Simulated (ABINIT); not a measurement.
## Beyond one shot: BAs (F-43m)

Wanted: G0W0 and self-consistent gaps of BAs (F-43m), with the cost of the cycles.

Calculated with ABINIT 10.8.3; PBE and many-body steps on it, plane waves.

**Experimental background.**

- Gap 1.82 eV: indirect optical gap from absorption edge; UV-visible absorption; 300 K; bulk crystal (single crystal grown by chemical vapor transport) (“Basic Physical Properties of Cubic Boron Arsenide”, 2019, arxiv:1911.11281).

- Gap 4.12 eV: direct gap from square of absorption coefficient, average of two samples; spectroscopic ellipsometry; 300 K; bulk crystal (CVT-grown opaque bulk crystals) (“Optical properties of cubic boron arsenide”, 2019, arxiv:1911.04914).

- Gap 2.02 eV: indirect gap from square root of absorption coefficient, average of three samples; transmission and reflection spectroscopy; 300 K; bulk crystal (CVT-grown platelets about 10 um thick) (“Optical properties of cubic boron arsenide”, 2019, arxiv:1911.04914).

## 1. Starting point

It takes space group F-43m (No. 216, cubic). The conventional cell has a = 4.777 Å, b = 4.777 Å, c = 4.777 Å, α = 90.00°, β = 90.00°, γ = 90.00°. Nearest to B lie 4 As at 2.07 Å. Nearest to As lie 4 B at 2.07 Å. Farther neighbours are not listed.

The cell and positions come from the Crystallography Open Database and are kept as given unless a step says otherwise.

## 2. Empty states on the mesh, 4×4×4 mesh, 82 bands

This step: ABINIT 10.8.3; DFT, PBE, plane waves, norm-conserving pseudopotentials.

The sums over transitions need many empty states on a uniform mesh; this step solves for them.

run.abi reads:

```
acell 3*1.0 Angstrom
rprim 
  -0.000000000000 2.388500000000 2.388500000000
  2.388500000000 -0.000000000000 2.388500000000
  2.388500000000 2.388500000000 -0.000000000000
ntypat 2
znucl 5 33
natom 2
typat 1 2
xred 
  0.000000000000 0.000000000000 0.000000000000
  0.250000000000 0.250000000000 0.250000000000
pp_dirpath "pseudos"
pseudos "B.upf, As.upf"
ecut 44
ngkpt 4 4 4
nshiftk 1
shiftk 0 0 0
kptopt 1
chksymbreak 0
irdden 1
istwfk *1
nband 82
prtvol 0
optdriver 6
gwr_task "HDIAGO"
paral_kgb 0
occopt 1
indata_prefix "in"
outdata_prefix "out"
tmpdata_prefix "tmp"
```

On the command line:

```sh
$ OMP_NUM_THREADS=1 mpirun -n 4 abinit run.abi > log
```

The log of the run:

```text
.Version 10.8.3 of ABINIT. v10.8.2 released Aug 2026.

 Symmetries : space group F-4 3 m (#216); Bravais cF (face-center cubic)
[... echo of the input left out ...]
== DATASET  1 ==================================================================
-   mpi_nproc: 4, omp_nthreads: 1 (-1 if OMP is not activated)

--- !DatasetInfo
iteration_state: {dtset: 1, }
dimensions: {natom: 2, nkpt: 8, mband: 82, nsppol: 1, nspinor: 1, nspden: 1, mpw: 2637, }
cutoff_energies: {ecut:  44.0, pawecutdg:  -1.0, }
[...]
Indirect band gap semiconductor
 Fundamental gap:     1.453 (eV)
   VBM:     7.999 (eV) at k: [ 0.0000E+00,  0.0000E+00,  0.0000E+00]
   CBM:     9.452 (eV) at k: [ 5.0000E-01,  5.0000E-01,  0.0000E+00]
 Direct gap:         3.289 (eV) at k: [ 0.0000E+00,  0.0000E+00,  0.0000E+00]

== END DATASET(S) ==============================================================
================================================================================

 -outvars: echo values of variables after computation  --------
           etotal      0.0000000000E+00
            nband          82
             nkpt           8
          spgroup         216
 [... the other variables as echoed above ...]

 Calculation completed.
```

Run time: 29 s. Hardware: 4 MPI ranks of Arm Neoverse V1, shared host; peak memory 1.6 GiB.

This step gave:

| Property | Result |
| --- | --- |
| gap | 1.453 eV |
| k of the valence top | 0, 0, 0 |
| k of the conduction bottom | 0.5, 0.5, 0 |
| least direct gap | 3.289 eV |
| k points computed | 8 |
| lowest point of the top converged band, above the valence top | 86.4587 eV |

On this mesh the gap is 1.453 eV.

The density comes from a self-consistent run that is not shown.

## 3. Screening, 4×4×4 mesh, 74 bands, screening to 163.3 eV

The RPA dielectric matrix is built and inverted for each q.

This step: RPA screening on PBE, plane waves, norm-conserving pseudopotentials.

run.abi: that of step 2 with these lines changed.

```diff
@@ -20,10 +20,11 @@
 chksymbreak 0
-irdden 1
 istwfk *1
-nband 82
-prtvol 0
-optdriver 6
-gwr_task "HDIAGO"
-paral_kgb 0
 occopt 1
+irdwfk 1
+optdriver 3
+nband 74
+ecuteps 6
+inclvkb 2
+awtr 1
+symchi 1
 indata_prefix "in"
```

The log of the run:

```text
.Version 10.8.3 of ABINIT. v10.8.2 released Aug 2026.

 Symmetries : space group F-4 3 m (#216); Bravais cF (face-center cubic)
[... echo of the input left out ...]
== DATASET  1 ==================================================================
-   mpi_nproc: 4, omp_nthreads: 1 (-1 if OMP is not activated)

--- !DatasetInfo
iteration_state: {dtset: 1, }
dimensions: {natom: 2, nkpt: 8, mband: 74, nsppol: 1, nspinor: 1, nspden: 1, mpw: 2637, }
cutoff_energies: {ecut:  44.0, pawecutdg:  -1.0, }
electrons: {nelect:   2.60000000E+01, charge:   0.00000000E+00, occopt:   1.00000000E+00, tsmear:   1.00000000E-02, }

 SCREENING: Calculation of the susceptibility and dielectric matrices

 Based on a program developped by R.W. Godby, V. Olevano, G. Onida, and L. Reining.
 Incorporated in ABINIT by V. Olevano, G.-M. Rignanese, and M. Torrent.
.Using double precision arithmetic ; gwpc =  8

[... cell and pseudopotentials left out ...]
--------------------------------------------------------------------------------

 ==== K-mesh for the wavefunctions ====
 Number of points in the irreducible wedge :     8
[... list of points left out ...]
 Together with 24 symmetry operations and time-reversal symmetry
 yields    64 points in the full Brillouin Zone.

 ==== Q-mesh for the screening function ====
 Number of points in the irreducible wedge :     8
[... list of points left out ...]
 Together with 24 symmetry operations and time-reversal symmetry
 yields    64 points in the full Brillouin Zone.

 setmesh: FFT mesh size selected  =    25x   25x   25
          total number of points  =        15625

 vcoul_init : cutoff-mode = AUXILIARY_FUNCTION
 q-points for optical limit:   1
     1)      0.000010    0.000020    0.000030

- screening: taking advantage of time-reversal symmetry
- Maximum band index for partially occupied states nbvw = 13
- Remaining bands to be divided among processors   nbcw = 61
- Number of bands treated by each node ~15

 Number of electrons calculated from density =   26.0000; Expected =   26.0000
 average of density, n =  0.141374
 r_s =    1.1908
 omega_plasma =   36.2695 [eV]

 calculating chi0 at frequencies [eV] :
  1    0.000000E+00    0.000000E+00
  2    0.000000E+00    3.626946E+01

--------------------------------------------------------------------------------
  q-point number  1        q = ( 0.000000, 0.000000, 0.000000) [r.l.u.]
--------------------------------------------------------------------------------
[... chi0 elements left out ...]
 For q-point:  0.000010 0.000020 0.000030
  dielectric constant =  13.9808
  dielectric constant without local fields =  15.2928

  Average fulfillment of the sum rule on Im[epsilon] for q-point    1 :     40.18  [%]
[... wings left out ...]
  q-point number  2        q = ( 0.250000, 0.000000, 0.000000) [r.l.u.]
--------------------------------------------------------------------------------
[... chi0 elements left out ...]
  Average fulfillment of the sum rule on Im[epsilon] for q-point    2 :     47.28  [%]

 [... 6 further q-points ...]
```

Run time: 12 s. Hardware: 4 MPI ranks; peak memory 0.54 GiB; 46 s of CPU time.

This step gave:

```yaml
eps_infinity_with_local_fields_on_this_mesh_along_the_program_s_q_direction: 13.98
the_same_without_local_fields: 15.29
plasma_frequency: 36.27 eV
plane_waves_in_the_screening_matrix: 137
```

Local fields lower ε∞ by 9 %. On a Γ-centred mesh this coarse the value itself is usually too large, while a short band sum pulls it down.

## 4. G0W0

The self-energy is evaluated for the states that the input lists, and the levels follow from it, in one-shot runs by the linearised quasiparticle equation.

This step: G0W0 on PBE, plane waves, norm-conserving pseudopotentials.

run.abi: that of step 3 with these lines changed.

```diff
@@ -23,8 +23,17 @@
 irdwfk 1
-optdriver 3
+optdriver 4
 nband 74
+gwcalctyp 0
+ecutsigx 44
+symsigma 1
+nkptgw 2
+kptgw 
+  0.0000000000 0.0000000000 0.0000000000
+  0.5000000000 0.5000000000 0.0000000000
+bdgw 
+  11 16
+  12 15
 ecuteps 6
-inclvkb 2
-awtr 1
-symchi 1
+irdscr 1
+ppmodel 1
 indata_prefix "in"
```

The log of the run:

```text
.Version 10.8.3 of ABINIT. v10.8.2 released Aug 2026.

 Symmetries : space group F-4 3 m (#216); Bravais cF (face-center cubic)
[... echo of the input left out ...]
== DATASET  1 ==================================================================
-   mpi_nproc: 4, omp_nthreads: 1 (-1 if OMP is not activated)

--- !DatasetInfo
iteration_state: {dtset: 1, }
dimensions: {natom: 2, nkpt: 8, mband: 74, nsppol: 1, nspinor: 1, nspden: 1, mpw: 2637, }
cutoff_energies: {ecut:  44.0, pawecutdg:  -1.0, }
electrons: {nelect:   2.60000000E+01, charge:   0.00000000E+00, occopt:   1.00000000E+00, tsmear:   1.00000000E-02, }

 SIGMA: Calculation of the GW corrections

 Based on a program developped by R.W. Godby, V. Olevano, G. Onida, and L. Reining.
 Incorporated in ABINIT by V. Olevano, G.-M. Rignanese, and M. Torrent.
.Using double precision arithmetic ; gwpc =  8

[... cell and pseudopotentials left out ...]
--------------------------------------------------------------------------------

 ==== K-mesh for the wavefunctions ====
 Number of points in the irreducible wedge :     8
[... list of points left out ...]
 Together with 24 symmetry operations and time-reversal symmetry
 yields    64 points in the full Brillouin Zone.

 ==== Q-mesh for screening function ====
 Number of points in the irreducible wedge :     8
[... list of points left out ...]
 Together with 24 symmetry operations and time-reversal symmetry
 yields    64 points in the full Brillouin Zone.

 vcoul_init : cutoff-mode = AUXILIARY_FUNCTION
 q-points for optical limit:   1
     1)      0.000010    0.000020    0.000030
 setmesh: FFT mesh size selected  =    40x   40x   40
          total number of points  =        64000

 Number of electrons calculated from density =   26.0000; Expected =   26.0000
 average of density, n =  0.141374
 r_s =    1.1908
 omega_plasma =   36.2695 [eV]

 === KS Band Gaps ===
  >>>> For spin  1
   Minimum direct gap =   3.2894 [eV], located at k-point      :   0.0000  0.0000  0.0000
   Fundamental gap    =   1.4532 [eV], Top of valence bands at :   0.0000  0.0000  0.0000
                                       Bottom of conduction at :   0.5000  0.5000  0.0000
 SIGMA fundamental parameters:
 PLASMON POLE MODEL  1
 number of plane-waves for SigmaX                 2637
 number of plane-waves for SigmaC and W            137
 number of plane-waves for wavefunctions          2637
 number of bands                                    74
 number of independent spin polarizations            1
 number of spinorial components                      1
 number of k-points in IBZ                           8
 number of q-points in IBZ                           8
 number of symmetry operations                      24
 number of k-points in BZ                           64
 number of q-points in BZ                           64
 number of frequencies for dSigma/dE                 9
 frequency step for dSigma/dE [eV]                0.25
 number of omega for Sigma on real axis              0
 max omega for Sigma on real axis  [eV]           0.00
 zcut for avoiding poles [eV]                     0.10

 EPSILON^-1 parameters (SCR file):
 dimension of the eps^-1 matrix on file            137
 dimension of the eps^-1 matrix used               137
 number of plane-waves for wavefunctions          2637
 number of bands                                    74
 number of q-points in IBZ                           8
 number of frequencies                               2
 number of real frequencies                          1
 number of imag frequencies                          1

 matrix elements of self-energy operator (all in [eV])

 Perturbative Calculation

--- !SelfEnergy_ee
iteration_state: {dtset: 1, }
kpoint     : [   0.000,    0.000,    0.000, ]
spin       : 1
KS_gap     :    3.289
QP_gap     :    4.107
Delta_QP_KS:    0.818
data: !SigmaeeData |
     Band     E0 <VxcDFT>   SigX SigC(E0)      Z dSigC/dE  Sig(E)    E-E0       E
       11   7.999 -14.202 -15.766   1.108   0.808  -0.238 -14.571  -0.369   7.630
       12   7.999 -14.202 -15.766   1.108   0.808  -0.238 -14.571  -0.369   7.630
       13   7.999 -14.202 -15.766   1.108   0.808  -0.238 -14.571  -0.369   7.630
       14  11.288 -13.050  -8.192  -4.304   0.811  -0.233 -12.601   0.450  11.738
       15  11.288 -13.050  -8.192  -4.304   0.811  -0.233 -12.601   0.450  11.738
       16  11.288 -13.050  -8.192  -4.304   0.811  -0.233 -12.601   0.450  11.738

--- !SelfEnergy_ee
iteration_state: {dtset: 1, }
kpoint     : [   0.500,    0.500,    0.000, ]
spin       : 1
KS_gap     :    5.527
QP_gap     :    6.257
Delta_QP_KS:    0.730
data: !SigmaeeData |
     Band     E0 <VxcDFT>   SigX SigC(E0)      Z dSigC/dE  Sig(E)    E-E0       E
       12   3.925 -13.089 -16.266   2.372   0.794  -0.259 -13.729  -0.640   3.286
       13   3.925 -13.089 -16.266   2.372   0.794  -0.259 -13.729  -0.640   3.286
       14   9.452 -11.147  -6.839  -4.197   0.818  -0.223 -11.056   0.090   9.542
       15   9.457 -11.350  -6.931  -4.217   0.821  -0.218 -11.184   0.166   9.623

== END DATASET(S) ==============================================================
================================================================================

 -outvars: echo values of variables after computation  --------
           etotal      0.0000000000E+00
            nband          74
             nkpt           8
          spgroup         216
 [... the other variables as echoed above ...]

 Calculation completed.
```

Wall time 4.8 s (4 MPI ranks); peak memory 0.54 GiB; 19 s of CPU time.

Numbers from this step:

- G0W0 gap on the points computed: 1.912 eV
- starting gap on the mesh: 1.453 eV
- k of the valence top: 0, 0, 0
- k of the conduction bottom: 0.5, 0.5, 0
- Z at the valence top: 0.808
- Z at the conduction bottom: 0.818
- least direct G0W0 gap on the computed points: 4.108 eV

The gap on the mesh goes from 1.45 eV to 1.91 eV, a correction of +0.46 eV.

## 5. Self-consistent COHSEX, cycle 1

This step: self-consistent COHSEX on PBE, plane waves, norm-conserving pseudopotentials.

run.abi: that of step 4 with these lines changed.

```diff
@@ -25,15 +25,27 @@
 nband 74
-gwcalctyp 0
+gwcalctyp 27
 ecutsigx 44
-symsigma 1
-nkptgw 2
+symsigma 0
+nkptgw 8
 kptgw 
   0.0000000000 0.0000000000 0.0000000000
+  0.2500000000 0.0000000000 0.0000000000
+  0.5000000000 0.0000000000 0.0000000000
+  0.2500000000 0.2500000000 0.0000000000
+  0.5000000000 0.2500000000 0.0000000000
+  -0.2500000000 0.2500000000 0.0000000000
   0.5000000000 0.5000000000 0.0000000000
+  -0.2500000000 0.5000000000 0.2500000000
 bdgw 
-  11 16
-  12 15
+  11 23
+  11 23
+  11 23
+  11 23
+  11 23
+  11 23
+  11 23
+  11 23
 ecuteps 6
 irdscr 1
-ppmodel 1
+rhoqpmix 0.3
 indata_prefix "in"
```

The log of the run:

```text
.Version 10.8.3 of ABINIT. v10.8.2 released Aug 2026.

 Symmetries : space group F-4 3 m (#216); Bravais cF (face-center cubic)
[... echo of the input left out ...]
== DATASET  1 ==================================================================
-   mpi_nproc: 4, omp_nthreads: 1 (-1 if OMP is not activated)

--- !DatasetInfo
iteration_state: {dtset: 1, }
dimensions: {natom: 2, nkpt: 8, mband: 74, nsppol: 1, nspinor: 1, nspden: 1, mpw: 2637, }
cutoff_energies: {ecut:  44.0, pawecutdg:  -1.0, }
electrons: {nelect:   2.60000000E+01, charge:   0.00000000E+00, occopt:   1.00000000E+00, tsmear:   1.00000000E-02, }

 SIGMA: Calculation of the GW corrections

 Based on a program developped by R.W. Godby, V. Olevano, G. Onida, and L. Reining.
 Incorporated in ABINIT by V. Olevano, G.-M. Rignanese, and M. Torrent.
.Using double precision arithmetic ; gwpc =  8

[... cell and pseudopotentials left out ...]
--------------------------------------------------------------------------------

 ==== K-mesh for the wavefunctions ====
 Number of points in the irreducible wedge :     8
[... list of points left out ...]
 Together with 24 symmetry operations and time-reversal symmetry
 yields    64 points in the full Brillouin Zone.

 ==== Q-mesh for screening function ====
 Number of points in the irreducible wedge :     8
[... list of points left out ...]
 Together with 24 symmetry operations and time-reversal symmetry
 yields    64 points in the full Brillouin Zone.

 vcoul_init : cutoff-mode = AUXILIARY_FUNCTION
 q-points for optical limit:   1
     1)      0.000010    0.000020    0.000030
 setmesh: FFT mesh size selected  =    40x   40x   40
          total number of points  =        64000

 Number of electrons calculated from density =   26.0000; Expected =   26.0000
[...]
spin       : 1
KS_gap     :    5.527
QP_gap     :    6.983
Delta_QP_KS:    1.457
data: !SigmaeeData |
     Band     E_DFT   <VxcDFT>   E(N-1)  <Hhartree>   SigX  SigC[E(N-1)]    Z     dSigC/dE  Sig[E(N)]  DeltaE  E(N)_pert E(N)_diago
[...]
--- !SelfEnergy_ee
iteration_state: {dtset: 1, }
kpoint     : [  -0.250,    0.500,    0.250, ]
spin       : 1
KS_gap     :   10.461
QP_gap     :   12.025
Delta_QP_KS:    1.564
data: !SigmaeeData |
     Band     E_DFT   <VxcDFT>   E(N-1)  <Hhartree>   SigX  SigC[E(N-1)]    Z     dSigC/dE  Sig[E(N)]  DeltaE  E(N)_pert E(N)_diago
[...]
22    30.630   -11.750    30.630    42.380    -4.179    -8.113     1.000     0.000   -12.292    -0.542    30.088    30.065
       23    30.952   -10.128    30.952    41.080    -2.928    -8.088     1.000     0.000   -11.016    -0.889    30.063    30.092

 New Fermi energy :        2.404156E-01 Ha ,    6.542041E+00 eV

 === QP Band Gaps ===
  >>>> For spin  1
   Minimum direct gap =   4.6801 [eV], located at k-point      :   0.0000  0.0000  0.0000
   Fundamental gap    =   2.6162 [eV], Top of valence bands at :   0.0000  0.0000  0.0000
                                       Bottom of conduction at :   0.5000  0.5000  0.0000

 writing QP data on file : out_QPS

 Convergence of QP corrections
 >>>>> For spin  1 <<<<<
.  kptgw no:  1; Maximum DeltaE = (   0.000   0.000) for band index:  3
.  kptgw no:  2; Maximum DeltaE = (  -1.373   0.000) for band index:  1
.  kptgw no:  3; Maximum DeltaE = (  -1.486   0.000) for band index:  1
[...]
.  kptgw no:  7; Maximum DeltaE = (  -1.440   0.000) for band index:  1
.  kptgw no:  8; Maximum DeltaE = (  -1.603   0.000) for band index:  1

== END DATASET(S) ==============================================================
================================================================================

 -outvars: echo values of variables after computation  --------
           etotal      0.0000000000E+00
            nband          74
             nkpt           8
          spgroup         216
 [... the other variables as echoed above ...]

 Calculation completed.
```

The job ended after 35 s (4 MPI ranks; peak memory 0.94 GiB).

Numbers from this step:

| Property | Result |
| --- | --- |
| quasiparticle gap on the mesh | 2.616 eV |
| gap of the density functional on the mesh | 1.453 eV |
| k of the valence top | 0, 0, 0 |
| k of the conduction bottom | 0.5, 0.5, 0 |
| Z at the valence top | 1 |
| Z at the conduction bottom | 1 |
| least direct quasiparticle gap on the computed points | 4.68 eV |

Against G0W0 in ABINIT (4×4×4 mesh, 74 bands, screening to 163.3 eV, Godby-Needs plasmon pole), the gap moves by +0.704 eV.

(Part 1 of 3 ends here.)

[Paths, hosts, dates, memory and timing lines, banners, echoed tables and standing remarks are left out of the program output.]

[Logs are printed without paths, hosts, clocks, repeated set-up lines and the standing remarks that a program may print on its own settings, such as how far it seeks lower states.]

[Runs of the session that timed out or met a known fault of the program may be left out.]

[Hosts, paths, dates, database ids (printed as entryN), source tags and the programs' standing remarks are cut or masked in the printed files.]

[G0W0 gaps are taken among the corrected bands and points alone; a level outside them can change the order at an edge.]

[Where the unnamed code stands beside ABINIT at settings called matched, ABINIT's density can come from a denser mesh and the files from another edition; pairs whose starting gaps differed by over 0.03 eV were left out, so agreement reads better than it is.]
